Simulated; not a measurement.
**I_F (+1) in a 54-atom cell of LiF (Fm-3m)**

Aim: the structure, spin and electronic states of I_F in LiF (Fm-3m) with charge +1. The model is a cell of 54 host atoms with 1 F taken out and 1 I put in.

Method: plane-wave PAW DFT, PBEsol; relaxation and single points of a defect supercell at fixed charge in a uniform background.

### Step 1. Set-up

The cell holds 54 atoms: 27 Li, 26 F and 1 I. Its edges and angles: a = 8.499 Å, b = 8.499 Å, c = 8.499 Å, α = 60.0°, β = 60.0°, γ = 60.0°. It derives from LiF (space group Fm-3m). Nearest the centre at fractional (0.500, 0.500, 0.500): I28 at 0.00 Å, Li29 at 2.00 Å, Li35 at 2.00 Å, Li51 at 2.00 Å, Li47 at 2.00 Å, Li45 at 2.00 Å, Li33 at 2.00 Å, F12 at 2.83 Å. The cell carries charge +1.

The host's dielectric constants go in as inputs: 2.09 for the electrons alone, 9.46 with the ions, from a response run on this crystal (DFPT, PBEsol) at that run's own cell.

The cell's shortest repeat is 8.5 Å.

Spin is on, and the cell's moment is fixed at 1 μB.

### Step 2. Relaxing the atoms, PBEsol

Each atom starts 0.05 Å or so off its site in a random direction: a symmetric start keeps its symmetry, and would miss off-centre moves and Jahn–Teller distortions. Forces are taken at one point at (¼, ¼, ¼). The cell holds 1 electron fewer than the neutral one, with a uniform background that keeps it neutral on the whole. The electron count is odd, so at least one spin is unpaired; this run locks the moment at 1 μB.

A first try with fixed occupations did not converge (60 cycles in all, 43 s). This run has a Fermi–Dirac width of 0.01 eV.

Input file qp1_M1.relax_smeared/input.yaml:

```yaml
crystal:
  lattice:
    - [0.0, 6.00988155, 6.00988155]
    - [6.00988155, 0.0, 6.00988155]
    - [6.00988155, 6.00988155, 0.0]
  atoms:
    - { symbol: Li, position: [0.0, 0.0, 0.0] }
    - { symbol: F, position: [0.16666667, 0.16666667, 0.16666667] }
    - { symbol: Li, position: [0.0, 0.0, 0.33333333] }
    - { symbol: F, position: [0.16666667, 0.16666667, 0.5] }
    - { symbol: Li, position: [0.0, 0.0, 0.66666667] }
    - { symbol: F, position: [0.16666667, 0.16666667, 0.83333333] }
    - { symbol: Li, position: [0.0, 0.33333333, 0.0] }
    - { symbol: F, position: [0.16666667, 0.5, 0.16666667] }
    - { symbol: Li, position: [0.0, 0.33333333, 0.33333333] }
    - { symbol: F, position: [0.16666667, 0.5, 0.5] }
    - { symbol: Li, position: [0.0, 0.33333333, 0.66666667] }
    - { symbol: F, position: [0.16666667, 0.5, 0.83333333] }
    - { symbol: Li, position: [0.0, 0.66666667, 0.0] }
    - { symbol: F, position: [0.16666667, 0.83333333, 0.16666667] }
    - { symbol: Li, position: [0.0, 0.66666667, 0.33333333] }
    - { symbol: F, position: [0.16666667, 0.83333333, 0.5] }
    - { symbol: Li, position: [0.0, 0.66666667, 0.66666667] }
    - { symbol: F, position: [0.16666667, 0.83333333, 0.83333333] }
    - { symbol: Li, position: [0.33333333, 0.0, 0.0] }
    - { symbol: F, position: [0.5, 0.16666667, 0.16666667] }
    - { symbol: Li, position: [0.33333333, 0.0, 0.33333333] }
    - { symbol: F, position: [0.5, 0.16666667, 0.5] }
    - { symbol: Li, position: [0.33333333, 0.0, 0.66666667] }
    - { symbol: F, position: [0.5, 0.16666667, 0.83333333] }
    - { symbol: Li, position: [0.33333333, 0.33333333, 0.0] }
    - { symbol: F, position: [0.5, 0.5, 0.16666667] }
    - { symbol: Li, position: [0.33333333, 0.33333333, 0.33333333] }
    - { symbol: I, position: [0.5, 0.5, 0.5] }
    - { symbol: Li, position: [0.33333333, 0.33333333, 0.66666667] }
    - { symbol: F, position: [0.5, 0.5, 0.83333333] }
    - { symbol: Li, position: [0.33333333, 0.66666667, 0.0] }
    - { symbol: F, position: [0.5, 0.83333333, 0.16666667] }
    - { symbol: Li, position: [0.33333333, 0.66666667, 0.33333333] }
    - { symbol: F, position: [0.5, 0.83333333, 0.5] }
    - { symbol: Li, position: [0.33333333, 0.66666667, 0.66666667] }
    - { symbol: F, position: [0.5, 0.83333333, 0.83333333] }
    - { symbol: Li, position: [0.66666667, 0.0, 0.0] }
    - { symbol: F, position: [0.83333333, 0.16666667, 0.16666667] }
    - { symbol: Li, position: [0.66666667, 0.0, 0.33333333] }
    - { symbol: F, position: [0.83333333, 0.16666667, 0.5] }
    - { symbol: Li, position: [0.66666667, 0.0, 0.66666667] }
    - { symbol: F, position: [0.83333333, 0.16666667, 0.83333333] }
    - { symbol: Li, position: [0.66666667, 0.33333333, 0.0] }
    - { symbol: F, position: [0.83333333, 0.5, 0.16666667] }
    - { symbol: Li, position: [0.66666667, 0.33333333, 0.33333333] }
    - { symbol: F, position: [0.83333333, 0.5, 0.5] }
    - { symbol: Li, position: [0.66666667, 0.33333333, 0.66666667] }
    - { symbol: F, position: [0.83333333, 0.5, 0.83333333] }
    - { symbol: Li, position: [0.66666667, 0.66666667, 0.0] }
    - { symbol: F, position: [0.83333333, 0.83333333, 0.16666667] }
    - { symbol: Li, position: [0.66666667, 0.66666667, 0.33333333] }
    - { symbol: F, position: [0.83333333, 0.83333333, 0.5] }
    - { symbol: Li, position: [0.66666667, 0.66666667, 0.66666667] }
    - { symbol: F, position: [0.83333333, 0.83333333, 0.83333333] }
  host:
    repeats: [3, 3, 3]
    atoms:
      - { symbol: Li, position: [0.0, 0.0, 0.0] }
      - { symbol: F, position: [0.5, 0.5, 0.5] }
total_charge: 1
basis:
  ecutwfc: 420
  xc_grid: 2
hamiltonian:
  xc: pbesol
  pseudopotentials: { kind: paw, paw: { folder: soft_1 }, xc_functional: pbe }
kpoints:
  mp_grid: { grid: [1, 1, 1], shift: [0.25, 0.25, 0.25] }
magnetization:
  spin_polarized: true
  initial_magnetization: 1
  spin_locking: { lock_magnetization: hard }
scf:
  occupations: { method: fermi_dirac, width: 0.01 }
  max_iter: 60
output:
  forces: true
  charged_corrections:
    epsilon: 2.09
    static_epsilon: 9.46
    defect_position: [0.5, 0.5, 0.5]
relax:
  f_tol: 0.02
  max_steps: 80
  random_displacement: { amplitude: 0.05, seed: 5049 }
checkpoint:
  write: "../qp1_M1.relax_smeared.run"
  compress: false
  write_wavefunctions: true
  write_every: 100000
```

Started as:

```console
dft run input.yaml --threads 4 --pin off --max-ram 7536MiB --backend cpu --events-out ev --progress --plain --runs-dir out
```

Numbers of over 12 decimals in the logs are rounded to 6 here.

Output:

```text
[... repeated set-up lines and file paths are left out, and long positions are rounded to six places ...]
Engine: dft, aarch64-unknown-linux-gnu
Pseudopotentials: kind: paw
Pseudopotential: Li, paw, valence charge 3, recommended cutoff 420 eV (normal), soft_1/Li.paw
Pseudopotential: F, paw, valence charge 7, recommended cutoff 420 eV (normal), soft_1/F.paw
Pseudopotential: I, paw, valence charge 17, recommended cutoff 420 eV (normal), soft_1/I.paw
Functional definition: PBEsol
  exchange = pbesol_x
  correlation = pbesol_c
Crystal: 54 atoms, lattice volume = 434.138 Å³
Basis set: ecut = 420 eV, 8441 PW (Γ), exchange–correlation on 120×120×120 points (8 copies of the dense FFT grid, shifted against one another)
Bands: 194, of which v1, the nominal top of the filled ones, is band 140 counted from 1 (139 counted from 0)
Symmetry: 1 space group operations
k-points: 1
Non-local potential: Li, projectors of the file, l = 0: 3, l = 1: 2, l = 2: 1
Non-local potential: F, projectors of the file, l = 0: 2, l = 1: 2, l = 2: 1
Non-local potential: I, projectors of the file, l = 0: 2, l = 1: 2, l = 2: 2, l = 3: 1
PAW form: soft (Blöchl's): semilocal exchange-correlation on the pseudo side does not see the compensation charge
PAW frozen core: F, regenerated for the run's functional, and the local potential with it (the file was generated under x = pbe(κ = 0.804, μ = 0.219515), c = pbe(β = 0.066725))
PAW frozen core: I, regenerated for the run's functional, and the local potential with it (the file was generated under x = pbe(κ = 0.804, μ = 0.219515), c = pbe(β = 0.066725))
PAW one-centre angular grid: Li, 110 points (default); XC on 64 Gauss nodes
PAW one-centre angular grid: F, 110 points (default); XC on 64 Gauss nodes
PAW one-centre angular grid: I, 590 points (default); XC on 64 Gauss nodes
Initial density: superposition of atomic densities (chi_scale 0.1, normalization cell, long waves kept (reshape's long-wave potential 0.97 eV rms))
Starting moments: Σ|m| = 1 μB on 54 of 54 sites
Initial wavefunctions: pseudopotential atomic-orbital guess
Functional: x = pbesol(κ = 0.804, μ = 0.123457), c = pbesol(β = 0.046)
SCF iter   1: F=—  HF=-33814.008513 eV  |F-HF|=—  |Δ(HF+E_count)|=         —  Δρ=4.72e-2 (↑4.05e-2 ↓4.72e-2)  dr2=4.88e1  dr2_m=2.24e-1  M=1.000 μB ∫|m|=1.024 μB  β_m=0.30  ethr=3.10e-3  ⟨swp⟩=8.0  Hψ=2028  notcnv=0  defer=74
preconditioner: auto → Resta (q_TF=auto, 2.534 Å⁻¹)  ε∞=3.1  [insulator: Δε(μ)=0.035 eV  Ē_g=18.183 eV  σ=0.010 eV  W_gap=0.71  n_scr=112 (ndim 8)  ℏωp=26.1 eV  f_vac=0.000  D(μ)=24.89/eV (n_scr^D=258)  ε∞_Penn≈3.1]
spin=Collinear: Resta preconditioning applied to the charge; magnetization (m = ρ↑ − ρ↓) channel mixes plain (no charge-response kernel on spin).
SCF iter   2: F=—  HF=-33805.477383 eV  |F-HF|=—  |Δ(HF+E_count)|=    8.53e0  Δρ=3.14e-2 (↑2.51e-2 ↓3.14e-2)  dr2=2.16e1  dr2_m=2.21e-1  M=1.000 μB ∫|m|=1.035 μB  β_m=0.51  ethr=3.10e-3  ⟨swp⟩=4.0  Hψ=764  notcnv=0  defer=96
SCF iter   3: F=—  HF=-33802.105329 eV  |F-HF|=—  |Δ(HF+E_count)|=    3.37e0  Δρ=4.48e-2 (↑1.51e-2 ↓4.48e-2)  dr2=1.34e1  dr2_m=1.22e0  M=1.000 μB ∫|m|=1.142 μB  β_m=0.44  ethr=3.10e-3  ⟨swp⟩=4.0  Hψ=1056  notcnv=0  defer=92
SCF iter   4: F=—  HF=-33801.385226 eV  |F-HF|=—  |Δ(HF+E_count)|=   7.20e-1  Δρ=2.01e-2 (↑5.77e-3 ↓2.01e-2)  dr2=2.13e0  dr2_m=3.56e-1  M=1.000 μB ∫|m|=1.173 μB  β_m=0.45  ethr=3.10e-3  ⟨swp⟩=2.0  Hψ=678  notcnv=0  defer=92
SCF iter   5: F=—  HF=-33801.021866 eV  |F-HF|=—  |Δ(HF+E_count)|=   3.63e-1  Δρ=1.14e-2 (↑4.84e-3 ↓1.14e-2)  dr2=5.98e-1  dr2_m=1.54e-1  M=1.000 μB ∫|m|=1.118 μB  β_m=0.58  ethr=7.63e-4  ⟨swp⟩=2.0  Hψ=503  notcnv=0  defer=92
SCF iter   6: F=—  HF=-33801.096924 eV  |F-HF|=—  |Δ(HF+E_count)|=   7.51e-2  Δρ=1.13e-2 (↑3.82e-3 ↓1.13e-2)  dr2=6.72e-1  dr2_m=1.12e-1  M=1.000 μB ∫|m|=1.115 μB  β_m=0.52  ethr=2.14e-4  ⟨swp⟩=3.0  Hψ=575  notcnv=0  defer=92
SCF iter   7: F=—  HF=-33801.026756 eV  |F-HF|=—  |Δ(HF+E_count)|=   7.02e-2  Δρ=5.94e-3 (↑1.33e-3 ↓5.94e-3)  dr2=1.71e-1  dr2_m=3.45e-2  M=1.000 μB ∫|m|=1.065 μB  β_m=0.54  ethr=2.14e-4  ⟨swp⟩=2.0  Hψ=460  notcnv=0  defer=96
SCF iter   8: F=—  HF=-33801.028006 eV  |F-HF|=—  |Δ(HF+E_count)|=   1.25e-3  Δρ=6.04e-3 (↑1.14e-3 ↓6.04e-3)  dr2=1.83e-1  dr2_m=3.20e-2  M=1.000 μB ∫|m|=1.061 μB  β_m=0.43  ethr=6.13e-5  ⟨swp⟩=3.0  Hψ=431  notcnv=0  defer=96
SCF iter   9: F=—  HF=-33801.019541 eV  |F-HF|=—  |Δ(HF+E_count)|=   8.47e-3  Δρ=2.11e-3 (↑5.86e-4 ↓2.11e-3)  dr2=2.58e-2  dr2_m=3.75e-3  M=1.000 μB ∫|m|=1.054 μB  β_m=0.37  ethr=6.13e-5  ⟨swp⟩=2.0  Hψ=304  notcnv=0  defer=96
SCF iter  10: F=—  HF=-33801.017518 eV  |F-HF|=—  |Δ(HF+E_count)|=   2.02e-3  Δρ=1.17e-3 (↑3.30e-4 ↓1.17e-3)  dr2=7.00e-3  dr2_m=1.23e-3  M=1.000 μB ∫|m|=1.046 μB  β_m=0.37  ethr=9.23e-6  ⟨swp⟩=3.0  Hψ=393  notcnv=0  defer=96
SCF iter  11: F=—  HF=-33801.018018 eV  |F-HF|=—  |Δ(HF+E_count)|=   4.99e-4  Δρ=8.92e-4 (↑2.42e-4 ↓8.92e-4)  dr2=3.95e-3  dr2_m=7.26e-4  M=1.000 μB ∫|m|=1.045 μB  β_m=0.34  ethr=2.51e-6  ⟨swp⟩=1.5  Hψ=389  notcnv=0  defer=96
SCF iter  12: F=—  HF=-33801.018003 eV  |F-HF|=—  |Δ(HF+E_count)|=   1.45e-5  Δρ=4.28e-4 (↑1.77e-4 ↓4.28e-4)  dr2=1.15e-3  dr2_m=1.70e-4  M=1.000 μB ∫|m|=1.044 μB  β_m=0.39  ethr=1.42e-6  ⟨swp⟩=1.5  Hψ=293  notcnv=0  defer=96
SCF iter  13: F=—  HF=-33801.018070 eV  |F-HF|=—  |Δ(HF+E_count)|=   6.72e-5  Δρ=2.55e-4 (↑8.87e-5 ↓2.55e-4)  dr2=3.42e-4  dr2_m=5.88e-5  M=1.000 μB ∫|m|=1.044 μB  β_m=0.39  ethr=4.13e-7  ⟨swp⟩=1.5  Hψ=373  notcnv=0  defer=96
SCF iter  14: F=—  HF=-33801.018092 eV  |F-HF|=—  |Δ(HF+E_count)|=   2.12e-5  Δρ=3.06e-4 (↑4.60e-5 ↓3.06e-4)  dr2=4.24e-4  dr2_m=9.06e-5  M=1.000 μB ∫|m|=1.044 μB  β_m=0.30  ethr=1.23e-7  ⟨swp⟩=1.5  Hψ=373  notcnv=0  defer=96
SCF iter  15: F=—  HF=-33801.018084 eV  |F-HF|=—  |Δ(HF+E_count)|=   7.87e-6  Δρ=5.12e-5 (↑2.20e-5 ↓5.12e-5)  dr2=1.77e-5  dr2_m=2.34e-6  M=1.000 μB ∫|m|=1.044 μB  β_m=0.49  ethr=1.23e-7  ⟨swp⟩=1.5  Hψ=293  notcnv=0  defer=96
SCF iter  16: F=—  HF=-33801.018085 eV  |F-HF|=—  |Δ(HF+E_count)|=   1.06e-6  Δρ=2.32e-5 (↑1.05e-5 ↓2.32e-5)  dr2=3.69e-6  dr2_m=4.33e-7  M=1.000 μB ∫|m|=1.044 μB  β_m=0.73  ethr=3.58e-9  ⟨swp⟩=3.5  Hψ=953  notcnv=0
SCF iter  17: F=—  HF=-33801.018085 eV  |F-HF|=—  |Δ(HF+E_count)|=   6.46e-7  Δρ=3.52e-5 (↑4.55e-6 ↓3.52e-5)  dr2=5.96e-6  dr2_m=1.11e-6  M=1.000 μB ∫|m|=1.044 μB  β_m=0.55  ethr=1.32e-9  ⟨swp⟩=3.0  Hψ=759  notcnv=0
SCF iter  18: F=—  HF=-33801.018085 eV  |F-HF|=—  |Δ(HF+E_count)|=   1.06e-7  Δρ=2.77e-5 (↑2.68e-6 ↓2.77e-5)  dr2=3.65e-6  dr2_m=6.97e-7  M=1.000 μB ∫|m|=1.044 μB  β_m=0.37  ethr=1.32e-9  ⟨swp⟩=2.5  Hψ=758  notcnv=0
[...]
relax step   4: F+E_penalty+E_count = -33807.14032691 eV  Δ(F+E_penalty+E_count) = -3.309e-1 eV  max|allowed force component| = 2.676e-1 eV/Å  Δτ_max = 0.0998 Å  (6 SCF iters, dr2 threshold 1.00e-4 eV, accepted)
relax step   5: F+E_penalty+E_count = -33807.09632599 eV  Δ(F+E_penalty+E_count) = +4.400e-2 eV  max|allowed force component| = 1.868e-1 eV/Å  Δτ_max = 0.1732 Å  (12 SCF iters, dr2 threshold 4.48e-6 eV, rejected (line search))
relax step   6: F+E_penalty+E_count = -33807.17760838 eV  Δ(F+E_penalty+E_count) = -3.728e-2 eV  max|allowed force component| = 6.775e-2 eV/Å  Δτ_max = 0.0717 Å  (10 SCF iters, accepted)
relax step   7: F+E_penalty+E_count = -33807.18132006 eV  Δ(F+E_penalty+E_count) = -3.712e-3 eV  max|allowed force component| = 2.184e-2 eV/Å  Δτ_max = 0.0121 Å  (8 SCF iters, accepted)
SCF iter   1: F=—  HF=-33807.181170 eV  |F-HF|=—  |Δ(HF+E_count)|=         —  Δρ=2.11e-4 (↑1.76e-4 ↓2.11e-4)  dr2=2.66e-4  dr2_m=8.67e-6  M=1.000 μB ∫|m|=1.106 μB  β_m=0.30  ethr=1.05e-6  ⟨swp⟩=5.0  Hψ=829  notcnv=0  defer=92
SCF iter   2: F=—  HF=-33807.181213 eV  |F-HF|=—  |Δ(HF+E_count)|=   4.30e-5  Δρ=1.43e-4 (↑1.25e-4 ↓1.43e-4)  dr2=1.29e-4  dr2_m=2.66e-6  M=1.000 μB ∫|m|=1.106 μB  β_m=0.60  ethr=9.54e-8  ⟨swp⟩=1.0  Hψ=448  notcnv=0  defer=92
SCF iter   3: F=—  HF=-33807.181263 eV  |F-HF|=—  |Δ(HF+E_count)|=   5.00e-5  Δρ=5.47e-5 (↑3.10e-5 ↓5.47e-5)  dr2=2.14e-5  dr2_m=1.18e-6  M=1.000 μB ∫|m|=1.106 μB  β_m=0.54  ethr=4.62e-8  ⟨swp⟩=2.0  Hψ=575  notcnv=0  defer=92
SCF iter   4: F=—  HF=-33807.181824 eV  |F-HF|=—  |Δ(HF+E_count)|=   5.60e-4  Δρ=1.41e-5 (↑7.50e-6 ↓1.41e-5)  dr2=1.36e-6  dr2_m=1.11e-7  M=1.000 μB ∫|m|=1.106 μB  β_m=0.61  ethr=7.68e-9  ⟨swp⟩=2.0  Hψ=464  notcnv=0  defer=92
SCF iter   5: F=—  HF=-33807.181824 eV  |F-HF|=—  |Δ(HF+E_count)|=   9.72e-8  Δρ=4.48e-6 (↑3.90e-6 ↓4.48e-6)  dr2=1.77e-7  dr2_m=2.84e-9  M=1.000 μB ∫|m|=1.106 μB  β_m=0.60  ethr=4.86e-10  ⟨swp⟩=2.0  Hψ=476  notcnv=0  defer=92
iter 6 did not close the SCF: its close was put off for a magnetic moment that had not settled (scf_convergence_deferred on its scf_iter line)
SCF iter   6: F=-33807.181824 eV  HF=-33807.181824 eV  |F-HF|=1.07e-8  |Δ(HF+E_count)|=   2.79e-8  Δρ=1.57e-6 (↑1.26e-6 ↓1.57e-6)  dr2=2.06e-8  dr2_m=7.28e-10  M=1.000 μB ∫|m|=1.106 μB  β_m=0.68  ethr=3.58e-11  ⟨swp⟩=4.0  Hψ=959  notcnv=0
SCF iter   7: F=-33807.181824 eV  HF=-33807.181824 eV  |F-HF|=2.98e-10  |Δ(HF+E_count)|=   1.51e-8  Δρ=6.37e-7 (↑5.67e-7 ↓6.37e-7)  dr2=3.58e-9  dr2_m=3.54e-11  M=1.000 μB ∫|m|=1.106 μB  ethr=7.37e-12  ⟨swp⟩=1.0  Hψ=916  notcnv=0
SCF 8 converged in 7 iterations: F = -33807.181824 eV  dr2 = 3.58e-9
relax step   8: F+E_penalty+E_count = -33807.18182376 eV  Δ(F+E_penalty+E_count) = -5.037e-4 eV  max|allowed force component| = 1.161e-2 eV/Å  Δτ_max = 0.0035 Å  (7 SCF iters, accepted)
NSCF: frozen V_eff on 1 k-points
the band table was solved once a step of the walk had ended and its energy, with any forces and stress, was formed, with the checks that follow a solve (1778 applications of the Hamiltonian). They found nothing against the state; [...]
SCF converged after 7 iterations
Stability checked in part: among states of this total moment the steps that led to this state did not find it unstable. No probe was made; neither looks for a lower state of another moment (fixed_total_moment; see scf.lower_state_search)
Magnetization: 1.0000 μB (140.0000 up, 139.0000 down)
Absolute magnetization: 1.0789 μB (∫|ρ↑−ρ↓|, with the PAW one-centre terms)
Spin contamination: 0.0015 ħ² per cell (⟨S²⟩ above its minimum at these occupations)
Per-site moments (μB) at R_I (Å): [(6.310642941781095e-6, 0.787971), (-4.540221535230633e-5, 0.818098), (2.2264764138796514e-7, 0.794044), [... 51 left out ...]
Free energy (F): -33807.181824 eV
Harris-Foulkes:  -33807.181824 eV  (|F-HF|=2.98e-10)
Internal energy: -33807.181823 eV  (E = F + TS)
E sigma→0 (E₀):  -33807.181824 eV
Entropy (-TS):   -0.000000 eV (-0.000 meV/atom)
Fermi energy:    4.121465 (↑ 7.592213, ↓ 4.121465) eV
--- Per-component energies (eV) ---
  E_band       = -3298.144529
  E_kinetic    = 5795.393303
  E_local      = -18362.112939  (includes V_loc(G=0)·N_el)
  E_nonlocal   = 1874.826159
  E_hartree    = 6535.278986
  E_xc         = -2347.400900
  E_vxc        = -3005.262435  (∫ρ·V_xc dr)
  E_paw        = -10471.567111  (= ΣΔE_a)
  E_vpaw       = -2671.571826  (= ΣTr[D̂ρ^β])
  E_aug_tail   = 0.023312  (compensation charges beyond the density's cutoff)
  E_ewald      = -16833.138278
  E_core_change = 1.515645  (= ΣΔE_core)
  E_smearing   = -0.000000  (= −TS)
  E_closure    = 0.000000  (closes the sum)
  E_deformation_potential = 16.635215  (in the stress; not in F)
  Σ components = -33807.181824   (vs F -33807.181824, Δ=0.00e0)
--- Forces (eV/Å), atoms counted from 1 ---
  atom   1  Li     0.00073988     0.00021764     0.00103992
  atom   2  F      0.00253458     0.00494339    -0.00278288
  [... 7 atoms left out ...]
  atom  10  F      0.00283231    -0.00440143    -0.00294020
  [... 13 atoms left out ...]
  atom  24  F     -0.00210444    -0.00070041    -0.00218878
  [... 3 atoms left out ...]
  atom  28  I     -0.00300847    -0.00194653     0.00078269
  atom  29  Li     0.00307902     0.00633148     0.00644504
  [... 2 atoms left out ...]
  atom  32  F      0.00251361    -0.00405938    -0.00141434
  atom  33  Li     0.00435228     0.00432463     0.00363343
  [... 1 atom left out ...]
  atom  35  Li    -0.00292127    -0.01160707    -0.00019893
  [... 9 atoms left out ...]
  atom  45  Li     0.00369248     0.00514133     0.00289928
  [... 1 atom left out ...]
  atom  47  Li    -0.00700204    -0.00323948     0.00624966
  [... 3 atoms left out ...]
  atom  51  Li     0.00733376     0.01085160    -0.00407044
  [... 3 atoms left out ...]
  max |Σ_I F_I| component: 1.06e-5 eV/Å
--- Charged-cell corrections in eV (Makov–Payne, q = +1.000 e, ε = 9.460) ---
  F (periodic)     = -33807.181824  (uncorrected; the corrections below are reported, never added to it)
  E_corr1          = +0.290309  (monopole, q²α_M/2εL)
  F Makov-Payne    = -33806.891514  (F + E_corr1; no measured alignment; for a localised charge, not one spread in a band: unchecked)
  no potential alignment in this run, which stands beside a crystal: run the host's input off dft write-host-input, and read the two finished runs by dft place-levels (neither reads a slab, a wire or a sheet, whose cell leaves a vacuum)
--- Band table (eV) ---
  k-point 0 ↑: bands = ["-39.9855", "-39.9026", "-39.8843", "-39.5677", [... 186 left out ...] "19.1813", "19.2084", "19.2251", "19.3074"]
  k-point 0 ↓: bands = ["-39.8266", "-39.7784", "-39.7623", "-39.5421", [... 186 left out ...] "19.1981", "19.2160", "19.2615", "19.3397"]
--- Relaxed structure (8 steps of the walk, 7 accepted, 0 SCFs on fresh bases) ---
  F+E_penalty+E_count = -33807.18182376 eV   max|allowed force component| = 1.161e-2 eV/Å
  atoms:
    - { symbol: Li, position: [-9.334707188200187e-6, 9.685369237474668e-5, -0.000592] }
    - { symbol: F, position: [0.167180, 0.167799, 0.162494] }
    [... 7 atoms left out ...]
    - { symbol: F, position: [0.154960, 0.499012, 0.499203] }
    [... 13 atoms left out ...]
    - { symbol: F, position: [0.500466, 0.163758, 0.833933] }
    [... 3 atoms left out ...]
    - { symbol: I, position: [0.499369, 0.499660, 0.500467] }
    - { symbol: Li, position: [0.300644, 0.301023, 0.678230] }
    [... 2 atoms left out ...]
    - { symbol: F, position: [0.500792, 0.835786, 0.164956] }
    - { symbol: Li, position: [0.287225, 0.694723, 0.316357] }
    [... 1 atom left out ...]
    - { symbol: Li, position: [0.307040, 0.712260, 0.683651] }
    [... 9 atoms left out ...]
    - { symbol: Li, position: [0.693192, 0.287984, 0.315424] }
    [... 1 atom left out ...]
    - { symbol: Li, position: [0.712485, 0.303307, 0.682823] }
    [... 3 atoms left out ...]
    - { symbol: Li, position: [0.697645, 0.699959, 0.315250] }
    [... 3 atoms left out ...]
```

Run time: 91 s. Hardware: 4 threads of Arm Neoverse V1, shared host; peak memory 1.3 GiB.

Relaxation path:

| step | energy less that of the first step (eV) | largest force component (eV/Å) |
| --- | --- | --- |
| 1 | 0.0000 | 6.1116 |
| 2 | -4.4649 | 2.6955 |
| 3 | -5.7913 | 1.2188 |
| 4 | -6.1222 | 0.2676 |
| 5 | -6.0782 | 0.1868 |
| 6 | -6.1595 | 0.0678 |
| 7 | -6.1632 | 0.0218 |
| 8 | -6.1637 | 0.0116 |

Relaxation step 5 was tried and not accepted.

The atoms that moved most (Å, from the sites as typed, ahead of the random displacement, the mean shift of all atoms taken out):

| atom | dx | dy | dz | length |
| --- | --- | --- | --- | --- |
| Li29 | -0.120 | -0.122 | -0.390 | 0.426 |
| Li51 | 0.096 | 0.083 | 0.387 | 0.407 |
| Li35 | 0.381 | -0.051 | 0.116 | 0.401 |
| Li47 | -0.079 | 0.378 | 0.095 | 0.398 |
| Li45 | -0.376 | 0.057 | -0.113 | 0.396 |
| Li33 | 0.071 | -0.374 | -0.108 | 0.396 |
| F10 | -0.006 | -0.070 | -0.076 | 0.103 |
| F22 | -0.070 | -0.006 | -0.076 | 0.103 |

The largest force component ends at 0.0116 eV/Å, within the tolerance of 0.02 eV/Å. The energy fell by 6.16 eV, counted from the randomly displaced start.

Neighbours of I28 at the end:

| atom | distance (Å) |
| --- | --- |
| Li47 | 2.380 |
| Li35 | 2.382 |
| Li33 | 2.385 |
| Li45 | 2.387 |
| Li29 | 2.395 |
| Li51 | 2.398 |
| F12 | 2.832 |
| F44 | 2.844 |
| F24 | 2.845 |
| F32 | 2.854 |
| F30 | 2.872 |
| F26 | 2.879 |

(Part 1 of 2 ends here.)

[Logs are printed without paths, hosts, clocks, repeated set-up lines and the standing remarks that a program may print on its own settings, such as how far it seeks lower states.]

[Hosts, paths, dates, database ids (printed as entryN), source tags and the programs' standing remarks are cut or masked in the printed files.]

[A defect's name tells the site on which it was built; relaxed atoms can leave that site.]

[For some hosts the program warned that the k-mesh of the response run may be too coarse for force constants and the static dielectric constant; such warnings are not shown here.]
